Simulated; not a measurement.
**Collinear magnetic orders of hypothetical InNi3Bi**

Aim: find out whether hypothetical InNi3Bi carries moments, and which collinear order costs least.

Main program and level: unnamed code; LDA; plane-wave spin-polarised DFT, collinear, default PAW files, relaxation of atoms and cell.

## 1. The structure

Symmetry: Pm-3m, No. 221, cubic system. Conventional cell: a = 4.056 Å, b = 4.056 Å, c = 4.056 Å, α = 90.00°, β = 90.00°, γ = 90.00°. Nearest to In lie 12 Ni at 2.87 Å. Nearest to Ni lie 2 Bi at 2.03 Å and 8 Ni at 2.87 Å and 4 In at 2.87 Å. Nearest to Bi lie 6 Ni at 2.03 Å. invented: InCo3N (Pm-3m) with Ni for Co, Bi for N. Farther neighbours are not listed.

## 2. A first, coarse relaxation

Cell and atoms are relaxed together, until forces and stress fall under their thresholds.

The input, input.yaml:

```yaml
crystal:
  lattice:
    - [4.055649, 0.0, 0.0]
    - [0.0, 4.055649, 0.0]
    - [0.0, 0.0, 4.055649]
  atoms:
    - { symbol: In, position: [0.0, 0.0, 0.0] }
    - { symbol: Ni, position: [0.5, 0.5, 0.0], spin: 1.0 }
    - { symbol: Ni, position: [0.5, 0.0, 0.5], spin: 1.0 }
    - { symbol: Ni, position: [0.0, 0.5, 0.5], spin: 1.0 }
    - { symbol: Bi, position: [0.5, 0.5, 0.5] }
magnetization:
  spin_polarized: true
kpoints:
  mp_grid: { grid: [6, 6, 6] }
hamiltonian:
  xc: lda
scf:
  occupations: { method: fermi_dirac, width: 0.15 }
  lower_state_search: "off"
relax:
  adjacent_minimum: "off"
  f_tol: 0.05
  max_steps: 40
  cell: { stress_tol: 0.5 }
```

Launch:

```sh
$ dft run input.yaml --threads 2 --pin off --max-ram 5120MiB --backend cpu --events-out ev --progress --plain --runs-dir out
```

Numbers of over 12 decimals in the logs are rounded to 6 here.

What it wrote:

```text
band count auto-derived: 52 (N_el = 82.0; filled up to band 41; 51 by the electrons, moments and atoms)
Engine: dft, aarch64-unknown-linux-gnu
Pseudopotentials: kind: paw
Pseudopotential: In, paw, valence charge 13, recommended cutoff 420 eV (normal), In.paw
Pseudopotential: Ni, paw, valence charge 18, recommended cutoff 420 eV (normal), Ni.paw
Pseudopotential: Bi, paw, valence charge 15, recommended cutoff 420 eV (normal), Bi.paw
Functional definition: SPW92
  exchange = slater_x
  correlation = pw_c
Crystal: 5 atoms, lattice volume = 66.708 Å³
Basis set: ecut = 420 eV, 1309 PW (Γ)
Bands: 52, of which v1, the nominal top of the filled ones, is band 41 counted from 1 (40 counted from 0)
Symmetry: 48 space group operations
Space group: Pm-3m (ITA 221), of the structure as read, at distance tolerance 4.1e-5 Å
Magnetic group: BNS 221.92 (UNI 1594), of the structure as read, at distance tolerance 4.1e-5 Å
k-points: 20 of 216
Non-local potential: In, projectors of the file, l = 0: 2, l = 1: 2, l = 2: 2, l = 3: 2
Non-local potential: Ni, projectors of the file, l = 0: 3, l = 1: 2, l = 2: 3, l = 3: 1
Non-local potential: Bi, projectors of the file, l = 0: 2, l = 1: 2, l = 2: 2, l = 3: 2
PAW form: soft (Blöchl's): semilocal exchange-correlation on the pseudo side does not see the compensation charge
PAW frozen core: In, regenerated for the run's functional, and the local potential with it (the file was generated under x = pbe(κ = 0.804, μ = 0.219515), c = pbe(β = 0.066725))
PAW frozen core: Ni, regenerated for the run's functional, and the local potential with it (the file was generated under x = pbe(κ = 0.804, μ = 0.219515), c = pbe(β = 0.066725))
PAW frozen core: Bi, regenerated for the run's functional, and the local potential with it (the file was generated under x = pbe(κ = 0.804, μ = 0.219515), c = pbe(β = 0.066725))
PAW one-centre angular grid: In, 590 points (default); XC on 64 Gauss nodes
PAW one-centre angular grid: Ni, 590 points (default); XC on 64 Gauss nodes
PAW one-centre angular grid: Bi, 590 points (default); XC on 64 Gauss nodes
Initial density: superposition of atomic densities (chi_scale 0.1, normalization cell)
Starting moments: Σ|m| = 3 μB on 3 of 5 sites
Initial wavefunctions: pseudopotential atomic-orbital guess
Functional: x = slater, c = lda
SCF iter   1: F=—  HF=-34855.407227 eV  |F-HF|=—  |Δ(HF+E_count)|=         —  Δρ=1.80e-1 (↑3.47e-2 ↓1.80e-1)  dr2=2.34e1  dr2_m=4.12e0  M=0.318 μB ∫|m|=0.450 μB  β_m=0.30  ethr=3.10e-3  ⟨swp⟩=8.2  Hψ=8813  notcnv=0  defer=10
preconditioner: auto → Kerker (q_TF=auto, 2.824 Å⁻¹)  [metal: Δε(μ)=0.042 eV  Ē_g=15.972 eV  σ=0.150 eV  W_gap=0.07  n_scr=26 (ndim 8)  ℏωp=34.6 eV  f_vac=0.000  D(μ)=1.50/eV (n_scr^D=6)]
spin=Collinear: Kerker preconditioning applied to the charge; magnetization (m = ρ↑ − ρ↓) channel mixes plain (no charge-response kernel on spin).
SCF iter   2: F=—  HF=-34852.626794 eV  |F-HF|=—  |Δ(HF+E_count)|=    2.78e0  Δρ=7.09e-2 (↑5.29e-2 ↓7.09e-2)  dr2=3.15e0  dr2_m=2.00e0  M=0.317 μB ∫|m|=0.471 μB  β_m=0.30  ethr=3.10e-3  ⟨swp⟩=3.1  Hψ=4583  notcnv=0  defer=82
SCF iter   3: F=—  HF=-34852.039400 eV  |F-HF|=—  |Δ(HF+E_count)|=   5.87e-1  Δρ=5.59e-2 (↑3.76e-2 ↓5.59e-2)  dr2=1.96e0  dr2_m=1.16e0  M=0.246 μB ∫|m|=0.374 μB  β_m=0.30  ethr=3.10e-3  ⟨swp⟩=2.2  Hψ=2786  notcnv=0  defer=83
SCF iter   4: F=—  HF=-34851.362822 eV  |F-HF|=—  |Δ(HF+E_count)|=   6.77e-1  Δρ=4.63e-2 (↑4.63e-2 ↓1.91e-2)  dr2=3.69e-1  dr2_m=6.14e-1  M=0.233 μB ∫|m|=0.339 μB  β_m=0.30  ethr=2.38e-3  ⟨swp⟩=3.4  Hψ=3747  notcnv=0  defer=84
SCF iter   5: F=—  HF=-34851.425142 eV  |F-HF|=—  |Δ(HF+E_count)|=   6.23e-2  Δρ=3.13e-2 (↑3.13e-2 ↓1.91e-2)  dr2=8.74e-2  dr2_m=3.80e-1  M=0.175 μB ∫|m|=0.264 μB  β_m=0.30  ethr=4.50e-4  ⟨swp⟩=2.1  Hψ=2734  notcnv=0  defer=78
[...]
relax step   2: F+E_penalty+E_count = -34855.59515834 eV  Δ(F+E_penalty+E_count) = -4.125e0 eV  max|allowed force component| = 2.080e-29 eV/Å  Δτ_max = 0.0000 Å  P = +42.644 GPa  Ω = 76.948 Å³  energy of the carried Pulay correction = -1.060e-2 eV  (9 SCF iters, dr2 threshold 5.00e-7 eV, accepted)
[...]
relax step   4: F+E_penalty+E_count = -34857.80866789 eV  Δ(F+E_penalty+E_count) = -3.242e-1 eV  max|allowed force component| = 2.285e-29 eV/Å  Δτ_max = 0.0000 Å  P = +2.654 GPa  Ω = 94.977 Å³  energy of the carried Pulay correction = -2.603e-2 eV  (11 SCF iters, dr2 threshold 5.00e-7 eV, accepted)
[...]
relax step   6: F+E_penalty+E_count = -34858.06474374 eV  Δ(F+E_penalty+E_count) = -2.427e-1 eV  max|allowed force component| = 6.361e-29 eV/Å  Δτ_max = 0.0000 Å  P = +4.304 GPa  Ω = 97.003 Å³  stress off target by 4.30e0 GPa  SCF on the basis re-selected at this cell (its energy is not comparable with the rows above)  (8 SCF iters)
[...]
relax step   8: F+E_penalty+E_count = -34858.12891632 eV  Δ(F+E_penalty+E_count) = -9.666e-3 eV  max|allowed force component| = 1.113e-28 eV/Å  Δτ_max = 0.0000 Å  P = +0.164 GPa  Ω = 102.031 Å³  energy of the carried Pulay correction = -2.578e-3 eV  (10 SCF iters, dr2 threshold 5.00e-7 eV, accepted)
[...]
relax step   9: F+E_penalty+E_count = -34858.13087943 eV  Δ(F+E_penalty+E_count) = -1.963e-3 eV  max|allowed force component| = 1.246e-28 eV/Å  Δτ_max = 0.0000 Å  P = +0.127 GPa  Ω = 102.031 Å³  stress off target by 1.27e-1 GPa  SCF on the basis re-selected at this cell (its energy is not comparable with the rows above)  (6 SCF iters)
basis re-selected at this cell: Δ(F+E_penalty+E_count) = -1.963e-3 eV, ΔP = -0.037 GPa vs the last step (what re-selecting the basis moved, of the pressure what is left beyond the Pulay correction that the steps carried, after the strain that the cell walked since its last selection, with what the two solves' SCF thresholds leave and, on support functions, any second-order correction that the steps lacked; it is no m [...]
SCF converged after 6 iterations
Magnetization: -0.0000 μB (41.0000 up, 41.0000 down)
Absolute magnetization: 0.0000 μB (∫|ρ↑−ρ↓|, with the PAW one-centre terms)
Spin contamination: 0.0000 ħ² per cell (⟨S²⟩ above its minimum at these occupations)
Per-site moments (μB) at R_I (Å): [(-2.1455427834570107e-7, 1.362971), (-2.932026912013391e-6, 0.963766), (-2.9320269124111014e-6, 0.963766), (-2.9320269122859467e-6, 0.963766), (-3.6881833960565996e-8, 0.963766)]
Free energy (F): -34858.130879 eV
Harris-Foulkes:  -34858.130879 eV  (|F-HF|=1.78e-9)
Internal energy: -34857.703649 eV  (E = F + TS)
E sigma→0 (E₀):  -34857.917264 eV
Entropy (-TS):   -0.427230 eV (-85.446 meV/atom)
Fermi energy:    10.784086 eV
--- Per-component energies (eV) ---
  E_band       = -1308.124843
  E_kinetic    = 1407.725065
  E_local      = -16698.156134  (includes V_loc(G=0)·N_el)
  E_nonlocal   = 2885.660446
  E_hartree    = 6944.127283
  E_xc         = -611.052672
  E_vxc        = -565.621654  (∫ρ·V_xc dr)
  E_paw        = -19089.539499  (= ΣΔE_a)
  E_vpaw       = -2225.982004  (= ΣTr[D̂ρ^β])
  E_aug_tail   = 0.000886  (compensation charges beyond the density's cutoff)
  E_ewald      = -9698.051037
  E_core_change = 1.582013  (= ΣΔE_core)
  E_smearing   = -0.427230  (= −TS)
  E_closure    = 0.000000  (closes the sum)
  Σ components = -34858.130879   (vs F -34858.130879, Δ=0.00e0)
--- Forces (eV/Å), atoms counted from 1 ---
  atom   1  In     0.00000000     0.00000000    -0.00000000
  atom   2  Ni     0.00000000    -0.00000000     0.00000000
  atom   3  Ni    -0.00000000     0.00000000     0.00000000
  atom   4  Ni     0.00000000     0.00000000     0.00000000
  atom   5  Bi     0.00000000     0.00000000    -0.00000000
  max |Σ_I F_I| component: 1.13e-28 eV/Å
--- Stress (GPa, compression-positive) ---
        0.127213      -0.000000      -0.000000
       -0.000000       0.127213      -0.000000
       -0.000000      -0.000000       0.127213
  P = ⅓ Tr σ = 0.1272 GPa (1.272 kbar)
--- Relaxed structure (7 steps of the walk, 7 accepted, 2 SCFs on fresh bases) ---
  F+E_penalty+E_count = -34858.13087943 eV   max|allowed force component| = 1.246e-28 eV/Å   (the final SCF, on the basis selected at the relaxed cell)
  cell:  # Å, volume = 102.0311 Å³
    - [4.672804, 0, 0]
    - [0, 4.672804, 0]
    - [0.0, 0, 4.672804]
  atoms:
    - { symbol: In, position: [0, 0, 0] }
    - { symbol: Ni, position: [0.5, 0.500000, 0] }
    - { symbol: Ni, position: [0.5, 0, 0.500000] }
    - { symbol: Ni, position: [0, 0.500000, 0.500000] }
    - { symbol: Bi, position: [0.5, 0.500000, 0.500000] }
```

Run time: 44 s. Hardware: 2 threads of Arm Neoverse V2, shared host; peak memory 0.5 GiB; 85 s of CPU time.

The steps of the relaxation:

```
step  energy less that of the first step (eV)  largest force component (eV/Å)  pressure (GPa)  volume (Å³)
   1                                   0.0000                          0.0000           92.23        66.71
   2                                  -4.1246                          0.0000           42.64        76.95
   3                                  -6.0140                          0.0000           13.69        88.34
   4                                  -6.3382                          0.0000            2.65        94.98
   5                                  -6.3515                          0.0000           -0.28        97.00
  6*                                  -6.5942                          0.0000            4.30        97.00
   7                                  -6.6487                          0.0000            1.63       100.07
   8                                  -6.6584                          0.0000            0.16       102.03
  9*                                  -6.6604                          0.0000            0.13       102.03
```

Relaxation steps marked * repeat the geometry before them on a plane-wave basis chosen anew for their cell, so energy and pressure can jump there.

The run keeps the 48 symmetry operations that it works with, so distortions that break them were not tested.

```
     cell as run  before  after   change
           a (Å)   4.056  4.673  +15.2 %
           b (Å)   4.056  4.673  +15.2 %
           c (Å)   4.056  4.673  +15.2 %
volume (Å³/atom)   13.34  20.41  +53.0 %
```

The relaxed structure:

```xyz
5
Lattice="4.6728 0.0000 0.0000 0.0000 4.6728 0.0000 0.0000 0.0000 4.6728" Properties=species:S:1:pos:R:3 pbc="T T T"
In    0.0000    0.0000    0.0000
Ni    2.3364    2.3364    0.0000
Ni    2.3364    0.0000    2.3364
Ni    0.0000    2.3364    2.3364
Bi    2.3364    2.3364    2.3364
```

The relaxation ends with a pressure of 0.13 GPa.

## 3. Relaxing the structure

This relaxation starts from the cell in which the run before ended, with a plane-wave basis chosen for that cell.

input.yaml, the sections that differ from step 2:

```yaml
crystal:
  lattice:
    - [4.67280425, 0.0, 0.0]
    - [0.0, 4.67280425, 0.0]
    - [0.0, 0.0, 4.67280425]
  atoms:
    - { symbol: In, position: [0.0, 0.0, 0.0] }
    - { symbol: Ni, position: [0.5, 0.5, 0.0], spin: 1.0 }
    - { symbol: Ni, position: [0.5, 0.0, 0.5], spin: 1.0 }
    - { symbol: Ni, position: [0.0, 0.5, 0.5], spin: 1.0 }
    - { symbol: Bi, position: [0.5, 0.5, 0.5] }
kpoints:
  mp_grid: { grid: [8, 8, 8] }
relax:
  adjacent_minimum: "off"
  f_tol: 0.01
  max_steps: 60
  cell: {}
# magnetization, hamiltonian, scf: as in step 2
```

What it wrote:

```text
[...]
Crystal: 5 atoms, lattice volume = 102.031 Å³
Basis set: ecut = 420 eV, 1935 PW (Γ)
Bands: 52, of which v1, the nominal top of the filled ones, is band 41 counted from 1 (40 counted from 0)
Symmetry: 48 space group operations
[...]
k-points: 35 of 512
[...]
Starting moments: Σ|m| = 3 μB on 3 of 5 sites
[...]
SCF iter   1: F=—  HF=-34863.123480 eV  |F-HF|=—  |Δ(HF+E_count)|=         —  Δρ=1.64e-1 (↑4.17e-2 ↓1.64e-1)  dr2=3.64e1  dr2_m=3.81e0  M=0.471 μB ∫|m|=0.541 μB  β_m=0.30  ethr=3.10e-3  ⟨swp⟩=8.0  Hψ=15187  notcnv=0  defer=14
[...]
SCF iter  16: F=-34858.132709 eV  HF=-34858.132709 eV  |F-HF|=4.22e-10  |Δ(HF+E_count)|=   1.34e-9  Δρ=4.86e-7 (↑4.37e-7 ↓4.86e-7)  dr2=1.17e-9  dr2_m=8.69e-12  M=0.000 μB ∫|m|=0.000 μB  ethr=3.30e-11  ⟨swp⟩=2.0  Hψ=10527  notcnv=0
[...]
SCF 1 converged in 16 iterations: F = -34858.132709 eV  dr2 = 1.17e-9
[...]
relax step   1: F+E_penalty+E_count = -34858.13270934 eV  Δ(F+E_penalty+E_count) = +0.000e0 eV  max|allowed force component| = 1.166e-28 eV/Å  Δτ_max = 0.0000 Å  P = +0.134 GPa  Ω = 102.031 Å³  (16 SCF iters, dr2 threshold 1.00e-7 eV, accepted)
[...]
relax step   2: F+E_penalty+E_count = -34858.13273368 eV  Δ(F+E_penalty+E_count) = -2.434e-5 eV  max|allowed force component| = 4.002e-29 eV/Å  Δτ_max = 0.0000 Å  P = +0.031 GPa  Ω = 102.177 Å³  energy of the carried Pulay correction = -5.026e-5 eV  (8 SCF iters, dr2 threshold 4.47e-8 eV, accepted)
[...]
relax step   3: F+E_penalty+E_count = -34858.13276063 eV  Δ(F+E_penalty+E_count) = -2.694e-5 eV  max|allowed force component| = 1.083e-29 eV/Å  Δτ_max = 0.0000 Å  P = +0.031 GPa  Ω = 102.177 Å³  stress off target by 3.11e-2 GPa  SCF on the basis re-selected at this cell (its energy is not comparable with the rows above)  (5 SCF iters)
[...]
SCF converged after 5 iterations
Magnetization: -0.0000 μB (41.0000 up, 41.0000 down)
Absolute magnetization: 0.0000 μB (∫|ρ↑−ρ↓|, with the PAW one-centre terms)
[...]
Per-site moments (μB) at R_I (Å): [(-2.1845591101161425e-7, 1.363618), (-3.1894271799366346e-6, 0.964224), (-3.1894271796630006e-6, 0.964224), (-3.189427179869644e-6, 0.964224), (-3.5696180816317986e-8, 0.964224)]
Free energy (F): -34858.132761 eV
[...]
Internal energy: -34857.709719 eV  (E = F + TS)
E sigma→0 (E₀):  -34857.921240 eV
Entropy (-TS):   -0.423041 eV (-84.608 meV/atom)
Fermi energy:    10.763631 eV
[...]
--- Stress (GPa, compression-positive) ---
        0.031108       0.000000      -0.000000
        0.000000       0.031108      -0.000000
       -0.000000      -0.000000       0.031108
  P = ⅓ Tr σ = 0.0311 GPa (0.311 kbar)
--- Relaxed structure (2 steps of the walk, 2 accepted, 1 SCFs on fresh bases) ---
[...]
cell:  # Å, volume = 102.1766 Å³
    - [4.675023, 0, 0.0]
    - [0, 4.675023, 0]
    - [0.0, 0, 4.675023]
  atoms:
    - { symbol: In, position: [0, 0, 0] }
    - { symbol: Ni, position: [0.5, 0.5, 0] }
    - { symbol: Ni, position: [0.5, 0, 0.5] }
    - { symbol: Ni, position: [0, 0.5, 0.5] }
    - { symbol: Bi, position: [0.5, 0.5, 0.5] }
```

It took 29 s on 2 threads; peak memory 0.57 GiB; 57 s of CPU time.

Little changed from the start: no atom moved by 0.005 Å and no cell edge by 0.1 %.

(Continued in part 2 of 2.)

[Logs and program files are shortened in this print: banners, set-up blocks, solver, clock and traceback lines can be left out without a mark of their own.]

[Logs are printed without paths, hosts, clocks, repeated set-up lines and the standing remarks that a program may print on its own settings, such as how far it seeks lower states.]

[Hosts, paths, dates, database ids (printed as entryN), source tags and the programs' standing remarks are cut or masked in the printed files.]

[Where a cell is said to come from a database of computed structures, the database is the Materials Project.]
